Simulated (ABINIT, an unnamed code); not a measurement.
## A GW chain in ABINIT: CdCl2 (P-4m2)

How does a plane-wave GW calculation on CdCl2 (P-4m2) run from the first input to the gap?

Program: ABINIT 10.8.3. Level of theory: LDA and many-body steps on it, plane waves. Results are calculated unless marked as measured.

**1. Set-up**

The structure is tetragonal, space group P-4m2 (No. 115). Conventional cell: a = 4.077 Å, b = 4.077 Å, c = 5.347 Å, α = 90.00°, β = 90.00°, γ = 90.00°. Nearest to Cd lie 4 Cl at 2.49 Å. Nearest to Cl lie 2 Cd at 2.49 Å. Farther neighbours and most contacts between anions are not listed.

The cell and positions are those that the Materials Project relaxed with its own functionals (PBE, PBE+U or r2SCAN), kept fixed.

**2. Ground state**

This step: ABINIT 10.8.3; DFT, LDA, plane waves, norm-conserving pseudopotentials.

The ground-state density comes first.

Contents of run.abi:

```
acell 3*1.0 Angstrom
rprim 
  4.077075690000 0.000000000000 0.000000000000
  0.000000000000 4.077075690000 0.000000000000
  0.000000000000 0.000000000000 5.346555530000
ntypat 2
znucl 48 17
natom 3
typat 1 2 2
xred 
  0.500000000000 0.500000000000 0.500000000000
  0.000000000000 0.500000000000 0.231148640000
  0.500000000000 0.000000000000 0.768851360000
pp_dirpath "pseudos"
pseudos "Cd.upf, Cl.upf"
ecut 47
ngkpt 6 6 4
nshiftk 1
shiftk 0 0 0
kptopt 1
chksymbreak 0
nband 22
occopt 1
tolvrs 1e-10
nstep 60
prtwf 0
optforces 0
optstress 0
indata_prefix "in"
outdata_prefix "out"
tmpdata_prefix "tmp"
```

The run is started by

```sh
$ OMP_NUM_THREADS=1 mpirun -n 4 abinit run.abi > log
```

Numbers of over 12 decimals in the logs are rounded to 6 here.

Output:

```text
.Version 10.8.3 of ABINIT. v10.8.2 released Aug 2026.

 Symmetries : space group P-4 m 2 (#115); Bravais tP (primitive tetrag.)
================================================================================
 Values of the parameters that define the memory need of the present run
     intxc =       0    ionmov =       0      iscf =       7    lmnmax =       6
     lnmax =       6     mgfft =      64  mpssoang =       3    mqgrid =    3119
     natom =       3  nloc_mem =       1    nspden =       1   nspinor =       1
    nsppol =       1      nsym =       8    n1xccc =    2501    ntypat =       2
    occopt =       1   xclevel =       1
-    mband =          22        mffmem =           1         mkmem =           8
       mpw =        9262          nfft =      147456          nkpt =          30
================================================================================
  Rough estimation (10% accuracy) of disk space for files :
================================================================================

--------------------------------------------------------------------------------
------------- Echo of variables that govern the present computation ------------
--------------------------------------------------------------------------------
 -outvars: echo values of preprocessed input variables --------
            acell      1.8897261259E+00  1.8897261259E+00  1.8897261259E+00 Bohr

      chksymbreak           0
             ecut      4.70000000E+01 Hartree
-          fftalg         312

              ixc       -1012
              kpt      0.00000000E+00  0.00000000E+00  0.00000000E+00
                       1.66666667E-01  0.00000000E+00  0.00000000E+00
                       3.33333333E-01  0.00000000E+00  0.00000000E+00
                       5.00000000E-01  0.00000000E+00  0.00000000E+00
                       1.66666667E-01  1.66666667E-01  0.00000000E+00
                       3.33333333E-01  1.66666667E-01  0.00000000E+00
                       5.00000000E-01  1.66666667E-01  0.00000000E+00
                       3.33333333E-01  3.33333333E-01  0.00000000E+00
                       5.00000000E-01  3.33333333E-01  0.00000000E+00
   [... 19 further rows ...]
                       5.00000000E-01  3.33333333E-01  5.00000000E-01
                       5.00000000E-01  5.00000000E-01  5.00000000E-01
         kptrlatt        6    0    0      0    6    0      0    0    4
          kptrlen      4.04141027E+01
P           mkmem           8
            natom           3
            nband          22
            ngfft          48      48      64
             nkpt          30
            nstep          60
             nsym           8
           ntypat           2
              occ      2.000000  2.000000  2.000000  2.000000  2.000000  2.000000
                       2.000000  2.000000  2.000000  2.000000  2.000000  2.000000
                       2.000000  2.000000  2.000000  2.000000  2.000000  0.000000
                       0.000000  0.000000  0.000000  0.000000
        optforces           0
        optstress           0
            prtwf           0
            rprim      4.0770756900E+00  0.0000000000E+00  0.0000000000E+00
[...]
spgroup         115

           tolvrs      1.00000000E-10

             xred      5.0000000000E-01  5.0000000000E-01  5.0000000000E-01
[...]
znucl       48.00000   17.00000

================================================================================

 chkinp: Checking input parameters for consistency.

================================================================================
== DATASET  1 ==================================================================
-   mpi_nproc: 4, omp_nthreads: 1 (-1 if OMP is not activated)

--- !DatasetInfo
iteration_state: {dtset: 1, }
dimensions: {natom: 3, nkpt: 30, mband: 22, nsppol: 1, nspinor: 1, nspden: 1, mpw: 9262, }
cutoff_energies: {ecut:  47.0, pawecutdg:  -1.0, }
electrons: {nelect:   3.40000000E+01, charge:   0.00000000E+00, occopt:   1.00000000E+00, tsmear:   1.00000000E-02, }

 Real(R)+Recip(G) space primitive vectors, cartesian coordinates (Bohr,Bohr^-1):
 R(1)=  7.7045564  0.0000000  0.0000000  G(1)=  0.1297933  0.0000000  0.0000000
 R(2)=  0.0000000  7.7045564  0.0000000  G(2)=  0.0000000  0.1297933  0.0000000
 R(3)=  0.0000000  0.0000000 10.1035257  G(3)=  0.0000000  0.0000000  0.0989754
 Unit cell volume ucvol=  5.9974720E+02 bohr^3
 Angles (23,13,12)=  9.00000000E+01  9.00000000E+01  9.00000000E+01 degrees

 getcut: wavevector=  0.0000  0.0000  0.0000  ngfft=  48  48  64
         ecut(hartree)=     47.000   => boxcut(ratio)=   2.01874

--- Pseudopotential description ------------------------------------------------
- Cd Generated using ONCVPSP code by D. R. Hamann
- 48.00000  20.00000  180309                  znucl, zion, pspdat
12 -1012 2 -1 1336                            pspcod,pspxc,lmax,lloc,mmax
     nproj     2     2     2
  pspatm : epsatm=   23.37058476
         --- l  ekb(1:nproj) -->
[...]
pspatm: atomic psp has been read  and splines computed

- Cl Generated using ONCVPSP code by D. R. Hamann
- 17.00000   7.00000  180309                  znucl, zion, pspdat
12 -1012 2 -1 1016                            pspcod,pspxc,lmax,lloc,mmax
     nproj     2     2     2
  pspatm : epsatm=    8.88507506
         --- l  ekb(1:nproj) -->
[...]
pspatm: atomic psp has been read  and splines computed

   1.39878499E+03                                ecore*ucvol(ha*bohr**3)
--------------------------------------------------------------------------------

_setup2: Arith. and geom. avg. npw (full set) are    9230.896    9230.887

================================================================================

--- !BeginCycle
iteration_state: {dtset: 1, }
solver: {iscf: 7, nstep: 60, nline: 4, wfoptalg: 0, }
tolerances: {tolvrs: 1.00E-10, }

     iter   Etot(hartree)      deltaE(h)  residm     vres2
 ETOT  1  -201.65649138445    -2.017E+02 4.707E+00 2.442E+04
 ETOT  2  -203.71820473464    -2.062E+00 1.137E+00 3.533E+04
 ETOT  3  -207.62755326479    -3.909E+00 3.161E-01 4.469E+03
 ETOT  4  -207.95039549166    -3.228E-01 6.657E-02 2.241E+03
 ETOT  5  -208.10017233156    -1.498E-01 1.154E-02 7.907E+02
 ETOT  6  -208.16259546100    -6.242E-02 3.952E-03 2.410E+02
 ETOT  7  -208.18289849342    -2.030E-02 4.460E-03 5.064E+01
 ETOT  8  -208.18776473503    -4.866E-03 3.328E-03 7.210E+00
 ETOT  9  -208.18846432727    -6.996E-04 5.075E-03 7.783E-01
 ETOT 10  -208.18854741056    -8.308E-05 1.566E-03 1.896E-04
 ETOT 11  -208.18854759275    -1.822E-07 3.558E-04 6.276E-06
 ETOT 12  -208.18854759464    -1.896E-09 4.586E-04 1.006E-05
 ETOT 13  -208.18854759591    -1.266E-09 2.018E-04 1.287E-06
 ETOT 14  -208.18854759601    -1.064E-10 2.261E-04 1.574E-08
 ETOT 15  -208.18854759601     7.873E-12 1.257E-04 9.371E-10
 ETOT 16  -208.18854759601    -9.663E-13 2.063E-05 2.329E-10
 ETOT 17  -208.18854759600     4.178E-12 7.738E-05 6.686E-11

 At SCF step   17       vres2   =  6.69E-11 < tolvrs=  1.00E-10 =>converged.

--- !ResultsGS
iteration_state: {dtset: 1, }
comment   : Summary of ground state results
lattice_vectors:
- [  7.7045564,   0.0000000,   0.0000000, ]
- [  0.0000000,   7.7045564,   0.0000000, ]
- [  0.0000000,   0.0000000,  10.1035257, ]
lattice_lengths: [   7.70456,    7.70456,   10.10353, ]
lattice_angles: [ 90.000,  90.000,  90.000, ] # degrees, (23, 13, 12)
lattice_volume:   5.9974720E+02
convergence: {deltae:  4.178E-12, res2:  6.686E-11, residm:  7.738E-05, diffor:  0.000E+00, }
etotal    :  -2.08188548E+02
entropy   :   0.00000000E+00
fermie    :   5.08637624E-04
cartesian_stress_tensor: null
pressure_GPa: null
xred      :
- [  5.0000E-01,   5.0000E-01,   5.0000E-01, Cd]
- [  0.0000E+00,   5.0000E-01,   2.3115E-01, Cl]
- [  5.0000E-01,   0.0000E+00,   7.6885E-01, Cl]
cartesian_forces: null
force_length_stats: {min: null, max: null, mean: null, }

 Integrated electronic density in atomic spheres:
 ------------------------------------------------
 Atom  Sphere_radius  Integrated_density
[...]
2        2.00000          5.02669485
    3        2.00000          5.02669485
================================================================================

 ----iterations are completed or convergence reached----

 Mean square residual over all n,k,spin=   14.843E-08; max=  77.382E-06
 reduced coordinates (array xred) for    3 atoms
       0.500000000000      0.500000000000      0.500000000000
       0.000000000000      0.500000000000      0.231148640000
       0.500000000000      0.000000000000      0.768851360000
 rms dE/dt=  0.0000E+00; max dE/dt=  0.0000E+00; dE/dt below (all hartree)
    1       0.000000000000      0.000000000000      0.000000000000
    2       0.000000000000      0.000000000000      0.000000000000
    3       0.000000000000      0.000000000000      0.000000000000

 cartesian coordinates (angstrom) at end:
    1      2.038538     2.038538     2.673278
    2      0.000000     2.038538     1.235849
    3      2.038538     0.000000     4.110706
 length scales=  1.889726125908  1.889726125908  1.889726125908 bohr
              =  1.000000000000  1.000000000000  1.000000000000 angstroms
 prteigrs : about to open file out_EIG
 Fermi (or HOMO) energy (hartree) =   0.00051   Average Vxc (hartree)=  -0.31991
 Eigenvalues (hartree) for nkpt=  30  k points:
 kpt#   1, nband= 22, wtk=  0.00694, kpt=  0.0000  0.0000  0.0000 (reduced coord)
  -3.67799   -2.25137   -2.25052   -2.25052   -0.49035   -0.47495   -0.24296   -0.24296
  -0.23437   -0.23127   -0.22602   -0.09128   -0.04882   -0.04882   -0.00297    0.00051
   0.00051    0.10011    0.21149    0.29271    0.34388    0.34388
 prteigrs : prtvol=0 or 1, do not print more k-points.

--- !EnergyTerms
iteration_state     : {dtset: 1, }
comment             : Components of total free energy in Hartree
kinetic             :  7.25033964344084E+01
hartree             :  8.15525647126072E+01
xc                  : -3.29349488437994E+01
Ewald energy        : -9.92106006037047E+01
psp_core            :  2.33229096517980E+00
local_psp           : -2.40711031405006E+02
non_local_psp       :  8.27978114431157E+00
total_energy        : -2.08188547596003E+02
total_energy_eV     : -5.66509898062463E+03
band_energy         : -2.56767706720885E+01

== END DATASET(S) ==============================================================
================================================================================

 -outvars: echo values of variables after computation  --------
           etotal     -2.0818854760E+02
            nband          22
             nkpt          30
          spgroup         115
 [... the other variables as echoed above ...]

 Calculation completed.
```

The job ended after 73 s (4 MPI ranks of Intel Xeon Platinum 8488C (Sapphire Rapids), shared host; peak memory 0.49 GiB).

Numbers from this step:

```yaml
total_energy: -5665.0990 eV
gap: 2.710 eV
k_of_the_valence_top: 0, 0, 0
k_of_the_conduction_bottom: 0, 0, 0
least_direct_gap: 2.710 eV
```

The gap is direct, at Γ.

(Part 1 of 3 ends here.)

[Paths, hosts, dates, memory and timing lines, banners, echoed tables and standing remarks are left out of the program output.]

[Logs are printed without paths, hosts, clocks, repeated set-up lines and the standing remarks that a program may print on its own settings, such as how far it seeks lower states.]

[Runs of the session that timed out or met a known fault of the program may be left out.]

[Hosts, paths, dates, database ids (printed as entryN), source tags and the programs' standing remarks are cut or masked in the printed files.]

[G0W0 gaps are taken among the corrected bands and points alone; a level outside them can change the order at an edge.]

[Where the unnamed code stands beside ABINIT at settings called matched, ABINIT's density can come from a denser mesh and the files from another edition; pairs whose starting gaps differed by over 0.03 eV were left out, so agreement reads better than it is.]
